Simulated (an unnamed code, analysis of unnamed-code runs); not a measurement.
**V_O in YPO4 (I4_1/amd), charge +1**

One charge state (+1) of a vacancy in YPO4 (I4_1/amd), run in a cell of 96 host atoms with 1 O taken out.

Calculated with the unnamed code; plane-wave PAW DFT, LDA; relaxation and single points of a defect supercell at fixed charge in a uniform background.

### Step 1. The starting structure

The cell holds 95 atoms: 16 Y, 16 P and 63 O. Cell: a = 11.329 Å, b = 11.329 Å, c = 11.329 Å, α = 106.1°, β = 106.1°, γ = 116.5°. It derives from YPO4 (space group I4_1/amd). Nearest the centre at fractional (0.544, 0.383, 0.338): P51 at 1.54 Å, Y84 at 2.27 Å, Y2 at 2.35 Å, O54 at 2.40 Å, O57 at 2.56 Å, O58 at 2.56 Å, O9 at 2.74 Å, O53 at 2.92 Å. The cell carries charge +1.

Known beforehand: the electronic dielectric constant, (3.21, 3.21, 3.63), and the static one, (8.66, 8.66, 9.87), from a response run on this crystal (DFPT, PBEsol) at that run's own cell.

The cell's shortest repeat is 11.3 Å.

The run is spin-polarised, with the moment locked to 1 μB.

### Step 2. Relaxing the atoms, LDA

Random displacements of about 0.03 Å break the site symmetry at the start, so that the relaxation can reach a distorted minimum if there is one. Forces are taken at the zone centre alone. The cell holds 1 electron fewer than the neutral one, with a uniform background that keeps it neutral on the whole. The electron count is odd, so at least one spin is unpaired; this run locks the moment at 1 μB.

qp1_M1.relax_smeared/input.yaml

```yaml
crystal:
  lattice:
    - [-3.40600161, 3.40600161, 2.98066011]
    - [3.40600161, -3.40600161, 2.98066011]
    - [3.40600161, 3.40600161, -2.98066011]
  atoms:
    - { symbol: "Y", position: [0.0, 0.0, 0.0] }
    - { symbol: "Y", position: [0.75, 0.25, 0.5] }
    - { symbol: P, position: [0.25, 0.75, 0.5] }
    - { symbol: P, position: [0.5, 0.5, 0.0] }
    - { symbol: O, position: [0.16269246, 0.33892027, 0.82377219] }
    - { symbol: O, position: [0.08892027, 0.76514807, 0.67622781] }
    - { symbol: O, position: [0.08892027, 0.41269246, 0.32377219] }
    - { symbol: O, position: [0.51514807, 0.33892027, 0.17622781] }
    - { symbol: O, position: [0.66107973, 0.48485193, 0.82377219] }
    - { symbol: O, position: [0.58730754, 0.91107973, 0.67622781] }
    - { symbol: O, position: [0.23485193, 0.91107973, 0.32377219] }
    - { symbol: O, position: [0.66107973, 0.83730754, 0.17622781] }
  supercell: [2, 2, 2]
  defects: [{ vacancy: 53 }]
total_charge: 1
basis:
  ecutwfc: 420
  xc_grid: 2
hamiltonian:
  xc: lda
kpoints:
  mp_grid: { grid: [1, 1, 1] }
magnetization:
  spin_polarized: true
  initial_magnetization: 1
  spin_locking: { lock_magnetization: hard }
scf:
  occupations: { method: fermi_dirac, width: 0.01 }
  max_iter: 100
output:
  forces: true
  charged_corrections: { epsilon: [3.21, 3.21, 3.63], static_epsilon: [8.66, 8.66, 9.87] }
relax:
  f_tol: 0.01
  max_steps: 80
  random_displacement: { amplitude: 0.03, seed: 7 }
checkpoint:
  write: "../qp1_M1.relax_smeared.run"
  compress: false
  write_wavefunctions: true
  write_every: 100000
```

On the command line:

```
$ dft run input.yaml --threads 4 --pin off --max-ram 7536MiB --backend cpu --events-out ev --progress --plain --runs-dir out
```

Numbers of over 12 decimals in the logs are rounded to 6 here.

The log of the run:

```text
[... repeated set-up lines and file paths are left out, and long positions are rounded to six places ...]
Engine: dft, x86_64-unknown-linux-gnu
Pseudopotentials: kind: paw
Pseudopotential: Y, paw, valence charge 11, recommended cutoff 420 eV (normal), Y.paw
Pseudopotential: P, paw, valence charge 5, recommended cutoff 420 eV (normal), P.paw
Pseudopotential: O, paw, valence charge 6, recommended cutoff 420 eV (normal), O.paw
Functional definition: SPW92
  exchange = slater_x
  correlation = pw_c
Crystal: 95 atoms, lattice volume = 1106.502 Å³
Basis set: ecut = 420 eV, 21583 PW (Γ), exchange–correlation on 160×160×160 points (8 copies of the dense FFT grid, shifted against one another)
Bands: 412, of which v1, the nominal top of the filled ones, is band 317 counted from 1 (316 counted from 0)
Symmetry: 1 space group operations
k-points: 1
Non-local potential: Y, projectors of the file, l = 0: 3, l = 1: 2, l = 2: 2, l = 3: 1
Non-local potential: P, projectors of the file, l = 0: 2, l = 1: 2, l = 2: 2
Non-local potential: O, projectors of the file, l = 0: 2, l = 1: 2, l = 2: 1
PAW form: soft (Blöchl's): semilocal exchange-correlation on the pseudo side does not see the compensation charge
PAW frozen core: Y, regenerated for the run's functional, and the local potential with it (the file was generated under x = pbe(κ = 0.804, μ = 0.219515), c = pbe(β = 0.066725))
PAW frozen core: P, regenerated for the run's functional, and the local potential with it (the file was generated under x = pbe(κ = 0.804, μ = 0.219515), c = pbe(β = 0.066725))
PAW frozen core: O, regenerated for the run's functional, and the local potential with it (the file was generated under x = pbe(κ = 0.804, μ = 0.219515), c = pbe(β = 0.066725))
PAW one-centre angular grid: Y, 590 points (default); XC on 64 Gauss nodes
PAW one-centre angular grid: P, 110 points (default); XC on 64 Gauss nodes
PAW one-centre angular grid: O, 110 points (default); XC on 64 Gauss nodes
Initial density: superposition of atomic densities (chi_scale 0.1, normalization cell, long waves kept (reshape's long-wave potential 0.16 eV rms))
Starting moments: Σ|m| = 1 μB on 95 of 95 sites
Initial wavefunctions: pseudopotential atomic-orbital guess
Functional: x = slater, c = lda
SCF iter   1: F=—  HF=-106713.516952 eV  |F-HF|=—  |Δ(HF+E_count)|=         —  Δρ=4.52e-2 (↑4.44e-2 ↓4.52e-2)  dr2=1.25e2  dr2_m=1.53e-1  M=1.000 μB ∫|m|=1.057 μB  β_m=0.30  ethr=3.10e-3  ⟨swp⟩=7.0  Hψ=3656  notcnv=0  defer=2
preconditioner: auto → Resta (q_TF=auto, 2.486 Å⁻¹)  ε∞=3.8  [insulator: Δε(μ)=1.581 eV  Ē_g=16.294 eV  σ=0.010 eV  W_gap=1.00  n_scr=296 (ndim 8)  ℏωp=27.4 eV  f_vac=0.000  D(μ)=0.00/eV (n_scr^D=0)  ε∞_Penn≈3.8]
spin=Collinear: Resta preconditioning applied to the charge; magnetization (m = ρ↑ − ρ↓) channel mixes plain (no charge-response kernel on spin).
SCF iter   2: F=—  HF=-106687.635726 eV  |F-HF|=—  |Δ(HF+E_count)|=    2.59e1  Δρ=2.75e-2 (↑2.70e-2 ↓2.75e-2)  dr2=4.85e1  dr2_m=9.34e-2  M=1.000 μB ∫|m|=1.045 μB  β_m=0.51  ethr=3.10e-3  ⟨swp⟩=3.0  Hψ=1346  notcnv=0  defer=180
SCF iter   3: F=—  HF=-106672.188564 eV  |F-HF|=—  |Δ(HF+E_count)|=    1.54e1  Δρ=7.65e-3 (↑7.59e-3 ↓7.65e-3)  dr2=2.67e0  dr2_m=1.10e-2  M=1.000 μB ∫|m|=1.095 μB  β_m=0.58  ethr=3.10e-3  ⟨swp⟩=4.0  Hψ=1460  notcnv=0  defer=178
SCF iter   4: F=—  HF=-106671.438280 eV  |F-HF|=—  |Δ(HF+E_count)|=   7.50e-1  Δρ=2.54e-3 (↑2.54e-3 ↓2.52e-3)  dr2=2.91e-1  dr2_m=4.87e-4  M=1.000 μB ∫|m|=1.045 μB  β_m=0.77  ethr=4.22e-4  ⟨swp⟩=4.0  Hψ=1236  notcnv=0  defer=176
SCF iter   5: F=—  HF=-106671.380853 eV  |F-HF|=—  |Δ(HF+E_count)|=   5.74e-2  Δρ=5.86e-4 (↑5.86e-4 ↓5.57e-4)  dr2=1.31e-2  dr2_m=2.36e-5  M=1.000 μB ∫|m|=1.036 μB  β_m=0.89  ethr=4.59e-5  ⟨swp⟩=4.0  Hψ=1109  notcnv=0  defer=176
SCF iter   6: F=—  HF=-106671.382862 eV  |F-HF|=—  |Δ(HF+E_count)|=   2.01e-3  Δρ=4.90e-4 (↑4.77e-4 ↓4.90e-4)  dr2=7.63e-3  dr2_m=1.45e-5  M=1.000 μB ∫|m|=1.034 μB  β_m=0.74  ethr=2.08e-6  ⟨swp⟩=3.0  Hψ=1400  notcnv=0  defer=176
SCF iter   7: F=—  HF=-106671.381183 eV  |F-HF|=—  |Δ(HF+E_count)|=   1.68e-3  Δρ=8.75e-5 (↑8.65e-5 ↓8.75e-5)  dr2=3.30e-4  dr2_m=9.95e-7  M=1.000 μB ∫|m|=1.033 μB  β_m=0.81  ethr=1.21e-6  ⟨swp⟩=3.0  Hψ=1261  notcnv=0  defer=176
SCF iter   8: F=—  HF=-106671.382419 eV  |F-HF|=—  |Δ(HF+E_count)|=   1.24e-3  Δρ=2.90e-5 (↑2.74e-5 ↓2.90e-5)  dr2=3.18e-5  dr2_m=5.34e-8  M=1.000 μB ∫|m|=1.033 μB  β_m=0.80  ethr=5.21e-8  ⟨swp⟩=2.5  Hψ=1296  notcnv=0  defer=176
SCF iter   9: F=—  HF=-106671.382417 eV  |F-HF|=—  |Δ(HF+E_count)|=   1.76e-6  Δρ=1.55e-5 (↑1.45e-5 ↓1.55e-5)  dr2=8.46e-6  dr2_m=2.50e-8  M=1.000 μB ∫|m|=1.033 μB  β_m=0.71  ethr=5.03e-9  ⟨swp⟩=2.5  Hψ=1259  notcnv=0  defer=176
SCF iter  10: F=-106671.382416 eV  HF=-106671.382416 eV  |F-HF|=5.35e-8  |Δ(HF+E_count)|=   1.56e-6  Δρ=3.98e-6 (↑3.83e-6 ↓3.98e-6)  dr2=6.22e-7  dr2_m=2.68e-9  M=1.000 μB ∫|m|=1.033 μB  ethr=3.95e-10  ⟨swp⟩=4.5  Hψ=2428  notcnv=0
SCF 1 converged in 10 iterations: F = -106671.382416 eV  dr2 = 6.22e-7
  greatest PAW one-centre occupation: 0.993 electrons in one spin orbital (limit 2), on the Y atom at site 72 (counted from 0), in its partial waves of l = 0
relax step   1: F+E_penalty+E_count = -106671.38241575 eV  Δ(F+E_penalty+E_count) = +0.000e0 eV  max|allowed force component| = 2.520e0 eV/Å  Δτ_max = 0.0000 Å  (10 SCF iters, dr2 threshold 2.50e-6 eV, accepted)
[... the SCF cycles and remarks between the steps are left out from here to the last step ...]
relax step   2: F+E_penalty+E_count = -106672.37641157 eV  Δ(F+E_penalty+E_count) = -9.940e-1 eV  max|allowed force component| = 1.520e0 eV/Å  Δτ_max = 0.1346 Å  (6 SCF iters, dr2 threshold 1.00e-4 eV, accepted)
relax step   3: F+E_penalty+E_count = -106672.78757519 eV  Δ(F+E_penalty+E_count) = -4.112e-1 eV  max|allowed force component| = 2.368e-1 eV/Å  Δτ_max = 0.0550 Å  (6 SCF iters, dr2 threshold 1.00e-4 eV, accepted)
relax step   4: F+E_penalty+E_count = -106672.79276943 eV  Δ(F+E_penalty+E_count) = -5.194e-3 eV  max|allowed force component| = 1.213e-1 eV/Å  Δτ_max = 0.0134 Å  (6 SCF iters, dr2 threshold 3.51e-6 eV, accepted)
relax step   5: F+E_penalty+E_count = -106672.79363116 eV  Δ(F+E_penalty+E_count) = -8.617e-4 eV  max|allowed force component| = 1.507e-2 eV/Å  Δτ_max = 0.0104 Å  (6 SCF iters, dr2 threshold 9.19e-7 eV, accepted)
SCF iter   1: F=—  HF=-106672.792568 eV  |F-HF|=—  |Δ(HF+E_count)|=         —  Δρ=1.22e-4 (↑1.11e-4 ↓1.22e-4)  dr2=2.93e-4  dr2_m=2.74e-5  M=1.000 μB ∫|m|=1.032 μB  β_m=0.30  ethr=4.63e-7  ⟨swp⟩=5.5  Hψ=2213  notcnv=0  defer=176
SCF iter   2: F=—  HF=-106672.792529 eV  |F-HF|=—  |Δ(HF+E_count)|=   3.94e-5  Δρ=8.53e-5 (↑7.79e-5 ↓8.53e-5)  dr2=1.31e-4  dr2_m=1.39e-5  M=1.000 μB ∫|m|=1.032 μB  β_m=0.60  ethr=4.62e-8  ⟨swp⟩=1.5  Hψ=949  notcnv=0  defer=176
SCF iter   3: F=—  HF=-106672.792497 eV  |F-HF|=—  |Δ(HF+E_count)|=   3.21e-5  Δρ=1.78e-5 (↑1.73e-5 ↓1.78e-5)  dr2=9.01e-6  dr2_m=2.29e-7  M=1.000 μB ∫|m|=1.032 μB  β_m=0.56  ethr=2.07e-8  ⟨swp⟩=2.0  Hψ=1245  notcnv=0  defer=176
SCF iter   4: F=—  HF=-106672.793796 eV  |F-HF|=—  |Δ(HF+E_count)|=   1.30e-3  Δρ=4.20e-6 (↑3.91e-6 ↓4.20e-6)  dr2=6.21e-7  dr2_m=1.24e-8  M=1.000 μB ∫|m|=1.032 μB  β_m=0.70  ethr=1.42e-9  ⟨swp⟩=2.5  Hψ=1204  notcnv=0  defer=176
iter 5 did not close the SCF: its close was put off for a magnetic moment that had not settled (scf_convergence_deferred on its scf_iter line)
SCF iter   5: F=-106672.793796 eV  HF=-106672.793796 eV  |F-HF|=3.31e-8  |Δ(HF+E_count)|=   4.20e-8  Δρ=1.54e-6 (↑1.35e-6 ↓1.54e-6)  dr2=7.61e-8  dr2_m=1.43e-9  M=1.000 μB ∫|m|=1.032 μB  β_m=0.73  ethr=1.58e-11  ⟨swp⟩=4.5  Hψ=2476  notcnv=0
SCF iter   6: F=-106672.793796 eV  HF=-106672.793796 eV  |F-HF|=1.12e-8  |Δ(HF+E_count)|=   3.20e-9  Δρ=7.12e-7 (↑7.12e-7 ↓7.09e-7)  dr2=1.82e-8  dr2_m=1.39e-10  M=1.000 μB ∫|m|=1.032 μB  ethr=1.20e-11  ⟨swp⟩=2.0  Hψ=2234  notcnv=0
SCF 6 converged in 6 iterations: F = -106672.793796 eV  dr2 = 1.82e-8
relax step   6: F+E_penalty+E_count = -106672.79379589 eV  Δ(F+E_penalty+E_count) = -1.647e-4 eV  max|allowed force component| = 3.537e-3 eV/Å  Δτ_max = 0.0054 Å  (6 SCF iters, accepted)
NSCF: frozen V_eff on 1 k-points
the band table was solved once a step of the walk had ended and its energy, with any forces and stress, was formed, with the checks that follow a solve (3502 applications of the Hamiltonian). They found nothing against the state; [...]
SCF converged after 6 iterations
Stability checked in part: among states of this total moment the steps that led to this state did not find it unstable. No probe was made; neither looks for a lower state of another moment (fixed_total_moment; see scf.lower_state_search)
Magnetization: 1.0000 μB (317.0000 up, 316.0000 down)
Absolute magnetization: 1.0363 μB (∫|ρ↑−ρ↓|, with the PAW one-centre terms)
Spin contamination: 0.0011 ħ² per cell (⟨S²⟩ above its minimum at these occupations)
Per-site moments (μB) at R_I (Å): [(0.000135465, 0.932897), (0.00443714, 0.914488), (1.8367431785666225e-5, 0.633756), [... 92 left out ...]
Free energy (F): -106672.793796 eV
Harris-Foulkes:  -106672.793796 eV  (|F-HF|=1.12e-8)
Internal energy: -106672.793796 eV  (E = F + TS)
E sigma→0 (E₀):  -106672.793796 eV
Fermi energy:    8.095664 (↑ 9.873741, ↓ 7.677916) eV
--- Per-component energies (eV) ---
  E_band       = -2303.610540
  E_kinetic    = 17322.208668
  E_local      = -33522.128910  (includes V_loc(G=0)·N_el)
  E_nonlocal   = 4518.761798
  E_hartree    = 11452.576782
  E_xc         = -8369.564103
  E_vxc        = -10124.514058  (∫ρ·V_xc dr)
  E_paw        = -61539.424163  (= ΣΔE_a)
  E_vpaw       = -3403.250208  (= ΣTr[D̂ρ^β])
  E_aug_tail   = 0.162165  (compensation charges beyond the density's cutoff)
  E_ewald      = -36548.643083
  E_core_change = 13.257050  (= ΣΔE_core)
  E_smearing   = -0.000000  (= −TS)
  E_closure    = 0.000000  (closes the sum)
  E_deformation_potential = 16.831621  (in the stress; not in F)
  Σ components = -106672.793796   (vs F -106672.793796, Δ=0.00e0)
--- Forces (eV/Å), atoms counted from 1 ---
  atom   1  Y     -0.00056780    -0.00028210     0.00008515
  atom   2  Y     -0.00197255     0.00018952     0.00176115
  [... 6 atoms left out ...]
  atom   9  O      0.00208289    -0.00002984     0.00166765
  [... 41 atoms left out ...]
  atom  51  P     -0.00279010     0.00029822     0.00307527
  [... 1 atom left out ...]
  atom  53  O      0.00016442    -0.00194463    -0.00047806
  atom  54  O     -0.00153779    -0.00016797    -0.00307613
  [... 2 atoms left out ...]
  atom  57  O      0.00099879    -0.00052799    -0.00125248
  atom  58  O      0.00095300     0.00043871    -0.00146161
  [... 17 atoms left out ...]
  atom  76  O      0.00083671     0.00039980    -0.00100104
  [... 7 atoms left out ...]
  atom  84  Y     -0.00047249    -0.00007506    -0.00088284
  [... 6 atoms left out ...]
  atom  91  O      0.00061039    -0.00044089    -0.00119403
  [... 4 atoms left out ...]
  max |Σ_I F_I| component: 4.17e-5 eV/Å
--- Charged-cell corrections in eV (Makov–Payne, q = +1.000 e, ε = [8.660, 8.660, 9.870]) ---
  F (periodic)     = -106672.793796  (uncorrected; the corrections below are reported, never added to it)
  E_corr1          = +0.221909  (monopole, q²α_M/2ε̄L, of the cell on which ε is isotropic)
  F Makov-Payne    = -106672.571887  (F + E_corr1; no measured alignment; for a localised charge, not one spread in a band: unchecked)
  no potential alignment in this run, which stands beside a crystal: run the host's input off dft write-host-input, and read the two finished runs by dft place-levels (neither reads a slab, a wire or a sheet, whose cell leaves a vacuum)
--- Band table (eV) ---
  k-point 0 ↑: bands = ["-32.9240", "-32.8810", "-32.6401", "-32.6308", [... 404 left out ...] "16.5185", "16.5607", "16.5878", "16.6817"]
  k-point 0 ↓: bands = ["-32.9186", "-32.8752", "-32.6348", "-32.6303", [... 404 left out ...] "16.5262", "16.5776", "16.6162", "16.6860"]
--- Relaxed structure (6 steps of the walk, 6 accepted, 0 SCFs on fresh bases) ---
  F+E_penalty+E_count = -106672.79379589 eV   max|allowed force component| = 3.537e-3 eV/Å
  atoms:
    - { symbol: Y, position: [-0.000227, 0.001403, 0.000885] }
    - { symbol: Y, position: [0.367813, 0.114421, 0.246374] }
    [... 6 atoms left out ...]
    - { symbol: O, position: [0.336490, 0.247958, 0.411246] }
    [... 41 atoms left out ...]
    - { symbol: P, position: [0.629199, 0.376018, 0.246583] }
    [... 1 atom left out ...]
    - { symbol: O, position: [0.580742, 0.176450, 0.413280] }
    - { symbol: O, position: [0.540114, 0.206508, 0.166162] }
    [... 2 atoms left out ...]
    - { symbol: O, position: [0.795817, 0.454921, 0.337319] }
    - { symbol: O, position: [0.617372, 0.454924, 0.158871] }
    [... 17 atoms left out ...]
    - { symbol: O, position: [0.578877, 0.660113, 0.406527] }
    [... 7 atoms left out ...]
    - { symbol: Y, position: [0.498979, 0.508025, 0.508819] }
    [... 6 atoms left out ...]
    - { symbol: O, position: [0.753362, 0.660128, 0.581022] }
    [... 4 atoms left out ...]
```

Wall time 2.8 min (4 threads of Intel Xeon Platinum 8259CL at 2.50GHz (Skylake/Cascade Lake), shared host); peak memory 2.8 GiB; 9.9 min of CPU time.

Relaxation path:

```csv
step,energy less that of the first step (eV),largest force component (eV/Å)
1,0.0000,2.5204
2,-0.9940,1.5203
3,-1.4052,0.2368
4,-1.4104,0.1213
5,-1.4112,0.0151
6,-1.4114,0.0035
```

The atoms that moved most (Å, from the sites as typed, ahead of the random displacement, the mean shift of all atoms taken out):

```csv
atom,dx,dy,dz,length
Y84,0.119,0.000,-0.011,0.120
Y2,-0.050,0.000,-0.084,0.098
O76,-0.086,0.012,-0.038,0.095
O91,-0.086,-0.012,-0.038,0.094
O8,0.059,0.041,0.030,0.078
O53,0.059,-0.041,0.030,0.078
O54,0.058,0.000,-0.050,0.076
O9,-0.010,0.000,0.072,0.073
```

The largest force component ends at 0.0035 eV/Å, within the tolerance of 0.01 eV/Å. The energy fell by 1.41 eV, counted from the randomly displaced start.

Neighbours of the ideal centre at the end:

```csv
atom,distance (Å)
P51,1.605
O54,2.342
Y84,2.389
Y2,2.447
O57,2.592
O58,2.593
O9,2.672
O91,2.832
O76,2.833
O53,2.848
O8,2.850
```

(Continued in part 2 of 2.)

[Logs are printed without paths, hosts, clocks, repeated set-up lines and the standing remarks that a program may print on its own settings, such as how far it seeks lower states.]

[Hosts, paths, dates, database ids (printed as entryN), source tags and the programs' standing remarks are cut or masked in the printed files.]

[A defect's name tells the site on which it was built; relaxed atoms can leave that site.]

[For some hosts the program warned that the k-mesh of the response run may be too coarse for force constants and the static dielectric constant; such warnings are not shown here.]
